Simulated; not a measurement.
# Tl_Mg (+1) in a 54-atom cell of MgO (Fm-3m), part 2 of 2

Aim: the structure, spin and electronic states of Tl_Mg in MgO (Fm-3m) with charge +1. The model is a cell of 54 host atoms with 1 Mg taken out and 1 Tl put in.

Plane-wave PAW DFT, r2SCAN; relaxation and single points of a defect supercell at fixed charge in a uniform background.

So far: The structure; Geometry, r2SCAN.

### 3. Levels and charges at this geometry

Level of this step: plane-wave PAW DFT, r2SCAN; single point of a charged defect supercell on the structure relaxed with r2SCAN; PAW set soft_1.

Defect states can disperse in a cell of this size, so the energy is taken again at a 2×2×2 shifted mesh, on the relaxed structure. This run also reports how far each state near the gap is spread.

The sampling is now a 2×2×2 shifted mesh.

qp1.point/input.yaml

```yaml
crystal:
  checkpoint: "../qp1.relax.run"
  host: checkpoint
total_charge: 1
basis:
  ecutwfc: 500
  xc_grid: 2
hamiltonian:
  xc: r2scan
  pseudopotentials: { kind: paw, paw: { folder: soft_1 } }
kpoints:
  mp_grid: { grid: [2, 2, 2], shift: [0.5, 0.5, 0.5] }
scf:
  occupations: { method: fermi_dirac, width: 0.01 }
  max_iter: 60
output:
  forces: true
  eigenvalues: true
  charged_corrections:
    epsilon: 3.24
    static_epsilon: 10.37
    defect_position: [0.666667, 0.666667, 0.333333]
  eigenstates: { localisation: true }
  populations: true
  band_densities: [{ bands: [v1, v1] }, { bands: [c1, c1] }]
  write_density: true
  write_potential: true
  volumetric_format: npy
checkpoint:
  read: "../qp1.relax.run"
  write: "../qp1.point.run"
  compress: false
  write_wavefunctions: false
  write_every: 100000
```

The run is started by

```console
> dft run input.yaml --threads 4 --pin off --max-ram 7536MiB --backend cpu --events-out ev --progress --plain --runs-dir out
```

Numbers of over 12 decimals in the logs are rounded to 6 here.

The log of the run:

```text
[...]
crystal.checkpoint: the structure is that of <dir>, a `relax` run, at its step 5: its result, under r2scan at a charge of 1 e; 54 atoms read, 0 with a starting moment; crystal.structure_sha256 for this input is
[...]
Crystal: 54 atoms, lattice volume = 502.776 Å³
Basis set: ecut = 500 eV, 12675 PW (Γ), exchange–correlation on 144×144×144 points (8 copies of the dense FFT grid, shifted against one another)
Bands: 271, of which v1, the nominal top of the filled ones, is band 217 counted from 1 (216 counted from 0)
Symmetry: 1 space group operations
[...]
k-points: 4 of 8 (time reversal used)
[...]
Stability of the state it starts from, as read at its close in the unpolarized treatment: not read negative (Ritz values of 1 − χ₀K, real part plus size of imaginary part, from 0.92 to 1.2, by its mixing steps under no symmetry)
[...]
SCF iter   6: F=-76992.544864 eV  HF=-76992.544864 eV  |F-HF|=2.66e-8  |Δ(HF+E_count)|=   4.33e-7  Δρ=5.03e-6  dr2=6.78e-8  dr2_τ=1.05e-8  ethr=2.30e-11  ⟨swp⟩=9.8  Hψ=7456  notcnv=0
SCF 1 converged in 6 iterations: F = -76992.544864 eV  dr2 = 6.78e-8
[...]
SCF converged after 6 iterations
Free energy (F): -76992.544864 eV
[...]
Internal energy: -76992.544864 eV  (E = F + TS)
E sigma→0 (E₀):  -76992.544864 eV
Fermi energy:    10.201423 eV
[...]
--- Forces (eV/Å), atoms counted from 1 ---
  atom   1  Mg     0.00335120     0.00691593     0.01364682
  atom   2  O     -0.01001502    -0.01522505     0.00094023
  [... 6 atoms left out ...]
  atom   9  Mg     0.01699736    -0.00339616     0.00340549
  [... 3 atoms left out ...]
  atom  13  Mg     0.01529405    -0.00126085    -0.01037459
  [... 14 atoms left out ...]
  atom  28  O      0.05399727     0.04979948    -0.00342067
  [... 3 atoms left out ...]
  atom  32  O      0.04380916    -0.00082473     0.04453476
  [... 1 atom left out ...]
  atom  34  O      0.00598161    -0.04682131    -0.04331891
  [... 9 atoms left out ...]
  atom  44  O     -0.00593961     0.04402532     0.04607164
  atom  45  Mg    -0.00463062     0.00184993     0.00454804
  atom  46  O     -0.04329450     0.00006240    -0.04674253
  [... 3 atoms left out ...]
  atom  50  O     -0.05045595    -0.05419043     0.00568002
  atom  51  Tl     0.00550189     0.00231921     0.00732417
  [... 3 atoms left out ...]
  max |Σ_I F_I| component: 2.06e-2 eV/Å
--- Charged-cell corrections in eV (Makov–Payne, q = +1.000 e, ε = 3.240 of the electrons, 10.370 with the ions) ---
[...]
E_corr1          = +0.807157  (monopole, q²α_M/2εL)
  F Makov-Payne    = n/a  (the rows are of the electrons' constant alone; dft place-levels tells what screens the charge)
[...]
--- Band table (eV) ---
[...]
[... further k-points left out ...]
--- Löwdin populations: 54 sites ---
  site symbol       q [e]
     0     Mg      8.4282
     1      O      7.4204
  [... 6 atoms left out ...]
     8     Mg      8.4139
  [... 3 atoms left out ...]
    12     Mg      8.4139
  [... 14 atoms left out ...]
    27      O      7.2311
  [... 3 atoms left out ...]
    31      O      7.2313
  [... 1 atom left out ...]
    33      O      7.2311
  [... 9 atoms left out ...]
    43      O      7.2310
    44     Mg      8.4137
    45      O      7.2313
  [... 3 atoms left out ...]
    49      O      7.2310
    50     Tl     12.2884
  [... 3 atoms left out ...]
  spilling = 0.008124 (of n_electrons = 434.000000)
--- Band densities, each state counted as filled ---
  window                                       electrons  max residual (eV)  cut levels
  bands: [v1, v1]                               2.000000            6.6e-10           1
  bands: [c1, c1]                               2.000000             1.0e-4           0
```

Wall time 62 s (4 threads of Arm Neoverse V1, shared host); peak memory 3.4 GiB; 4 min of CPU time.

Under r2SCAN at a 2×2×2 shifted mesh the largest force component on this structure is 0.05 eV/Å.

States next to the filling edge at the first k-point, on the run's own zero (eigenstates.tsv). The participation number counts the atoms that a state is spread over, of 54; bands count from 0.

```
spin  band  energy (eV)  occupation  participation  largest share on  share
both   211        7.717        2.00           28.5               O54   0.05
both   212        7.717        2.00           28.5                O8   0.05
both   213        7.887        2.00           17.9               O32   0.12
both   214        7.888        2.00           17.9               O50   0.12
both   215        8.053        2.00           29.0               O38   0.05
both   216        8.053        2.00           29.0               O14   0.05
both   217       12.342        0.00            7.9              Tl51   0.29
both   218       14.821        0.00           48.8              Tl51   0.06
both   219       16.045        0.00           34.8              Tl51   0.09
both   220       16.259        0.00           20.8              Tl51   0.13
both   221       16.262        0.00           20.8              Tl51   0.13
```

Under r2SCAN at the first k-point of a 2×2×2 shifted mesh, the highest filled state is spread over 29 of 54 atoms, and the lowest empty one, 4.29 eV above it, is spread over 8 of 54 atoms.

Löwdin populations of the atoms near the centre, and their excess over far atoms of the same element, which can also hold differences between inequivalent host sites (the log counts sites from 0):

```csv
atom,distance from the centre (Å),electrons,excess
Tl51,0.01,12.288,-
O44,2.19,7.231,-0.190
O46,2.20,7.231,-0.189
O50,2.20,7.231,-0.190
O28,2.20,7.231,-0.190
O32,2.21,7.231,-0.189
O34,2.21,7.231,-0.190
Mg9,3.02,8.414,-0.018
```

Smooth density of the highest filled band in the ac plane at fractional y = 0.667, through the centre, with atoms of Mg and Tl within 0.45 Å of it.

Ten steps, logarithmic in the rise over the least value, from '0' (0.000 Å⁻³) to '9' (0.062 Å⁻³), each cell a mean:
```
0000110000000100000001000
0001121000001111000001110
0000122100000111000001110
0110011100100011001100110
0121001100110000001110000
0122100000121000001110000
0011110000111000000111000
0000000000000000000000000
0000000000000000000000000
0000111000001111000001110
0000111100001121110001110
0110011100110011111100110
0111000000121012102210000
0111100000121146641221000
0011100000111168985111000
0000000000011158998301100
0000000000011127998501100
0000111000001212687501210
0000011100001221244201210
0110001100100122100000110
0111000000111001112210000
0111100000111000011211000
0011100000011000000110000
0000000000000000000000000
```
Columns run along a (8.9 Å), rows up along c (8.9 Å). Atoms in or near the plane, at fractional coordinates: Mg at (0.00, 0.99), Mg at (0.00, 0.33), Mg at (0.00, 0.67), Mg at (0.33, 0.00), Mg at (0.33, 0.33), Mg at (0.33, 0.67), Mg at (0.67, 0.99), Tl at (0.67, 0.33), Mg at (0.67, 0.67).

Smooth density of the lowest empty band in the ac plane at fractional y = 0.667, through the centre, with atoms of Mg and Tl within 0.45 Å of it.

Ten even steps from '_' (-0.14 Å⁻³) to '@' (0.11 Å⁻³), each cell a mean:
```
++++++++++++++++++++++++++++++++++++++++++++++++++
++++++++++++++++++++++++++++++++++++++++++++++++++
++++++++++++++++++++++++++++++++++++++++++++++++++
++++++++++++++++++++++++++++++++++++++++++++++++++
++++++++++++++++++++++++++++++++++++++++++++++++++
++++++++++++++++++++++++++++++++++++++++++++++++++
++++++++++++++++++++++++++++++++++++++++++++++++++
++++++++++++++++++++++++++++++++++++++++++++++++++
++++++++++++++++++++++++++++++++++++++++++++++++++
++++++++++++++++++++++++++++++++++++++++++++++++++
++++++++++++++++++++++++++++++++++++++++++++++++++
++++++++++++++++++++++++************++++++++++++++
++++++++++++++++++++++++**##%%%%%%##**++++++++++++
++++++++++++++++++++++++**%%@@@@@@@@##**++++++++++
++++++++++++++++++++++++**%%@@**++##@@##**++++++++
++++++++++++++++++++++++**%%@@**__..%%@@##**++++++
++++++++++++++++++++++++++**%%@@==::**@@%%**++++++
++++++++++++++++++++++++++++**@@@@%%%%@@%%**++++++
++++++++++++++++++++++++++++++**%%@@@@@@##**++++++
++++++++++++++++++++++++++++++++**######****++++++
++++++++++++++++++++++++++++++++++++******++++++++
++++++++++++++++++++++++++++++++++++++++++++++++++
++++++++++++++++++++++++++++++++++++++++++++++++++
++++++++++++++++++++++++++++++++++++++++++++++++++
```
Columns run along a (8.9 Å), rows up along c (8.9 Å). Atoms in or near the plane, at fractional coordinates: Mg at (0.00, 0.99), Mg at (0.00, 0.33), Mg at (0.00, 0.67), Mg at (0.33, 0.00), Mg at (0.33, 0.33), Mg at (0.33, 0.67), Mg at (0.67, 0.99), Tl at (0.67, 0.33), Mg at (0.67, 0.67).

Electrostatic potential energy in the ac plane at fractional y = 0.667, through the centre, with atoms of Mg and Tl within 0.45 Å of it. With pseudopotentials it is smooth inside the atoms' cores, unlike the true potential.

Ten even steps from '0' (-79 eV) to '9' (12 eV), each cell a mean:
```
0169998510589996103899983
5479999865699999645899998
9889999998999999988999999
9999999999999999999999999
9999999999999999999999999
8999997679999986789999977
3799985126999973148999852
0389996101799983004899950
0269998511699997213899983
5579999875799999766899998
9899999999999999999999999
9999999999999999999999999
9999999999999988899999999
8999997789999865679999977
3799985237999865557999852
0279996102799965555799960
0169998401699985555699984
6579999865799998655689998
9899999998999999877799999
9999999999999999999999999
9999999999999999999999999
8999998789999987899999987
4799996226999974358999852
0389996101799982015999950
```
Columns run along a (8.9 Å; values clipped at the 3rd and 97th percentile), rows up along c (8.9 Å). Atoms in or near the plane, at fractional coordinates: Mg at (0.00, 0.99), Mg at (0.00, 0.33), Mg at (0.00, 0.67), Mg at (0.33, 0.00), Mg at (0.33, 0.33), Mg at (0.33, 0.67), Mg at (0.67, 0.99), Tl at (0.67, 0.33), Mg at (0.67, 0.67).

From the caveats of place-levels on the r2SCAN run of this state at a 2×2×2 shifted mesh, each cut to its opening words:

- charge +1: its alignment with the host at atomic sites is doubtful: the cell is too small to show whether the defect's potential has decayed: take a larger one

### 4. What came out

| Item | Value |
| --- | --- |
| charge | +1 |
| total moment | none, the run has no spin polarisation |
| energy gained in the first finished relaxation of this state as set up | 2.03 eV, from the randomly displaced start |
| largest displacement from the ideal sites | 0.10 Å |
| neighbours of Tl51 | O 2.20, O 2.20, O 2.20, O 2.20, O 2.20, O 2.20 Å |
| correction by place-levels, image charge and alignment (r2SCAN) | 0.69 eV |
| move of Tl51 off its site | 0.00 Å |
| highest filled state at the first k-point | spread over 29 of 54 atoms |
| lowest empty state at the first k-point | 4.29 eV above it, spread over 8 of 54 atoms |

**Reading.** At charge +1 the cell relaxes by 2.03 eV from its start (a figure that depends in part on that start) in its first finished relaxation; after the last one (r2SCAN) atoms stand up to 0.10 Å from the ideal sites; at the first k-point the highest filled state is spread over 29 of 54 atoms and the lowest empty one lies 4.29 eV above it. place-levels (r2SCAN) holds charge +1 at 0 μB (lowest) and 2 μB (3.75 eV over the lowest), and puts (+1/0) at 3.65 eV above the valence top, with a gap of 5.68 eV. The energy fell by 2.035 eV from the randomly displaced start; against the sites as typed, O46 ends farthest off, by 0.10 Å, once the mean shift is taken out. Against a neutral run at the same places, place-levels reads the difference in charge as narrow (1.17 Å where it is widest against the cell, wide from 1.26 Å); the carrier so read can be that of either run. What this leaves open: the images are only 8.9 Å apart; r2SCAN makes the gap too small and tends to spread out bound carriers; spin–orbit coupling, which can matter with heavy atoms, is left out.

[Logs are printed without paths, hosts, clocks, repeated set-up lines and the standing remarks that a program may print on its own settings, such as how far it seeks lower states.]

[Hosts, paths, dates, database ids (printed as entryN), source tags and the programs' standing remarks are cut or masked in the printed files.]

[A defect's name tells the site on which it was built; relaxed atoms can leave that site.]

[For some hosts the program warned that the k-mesh of the response run may be too coarse for force constants and the static dielectric constant; such warnings are not shown here.]
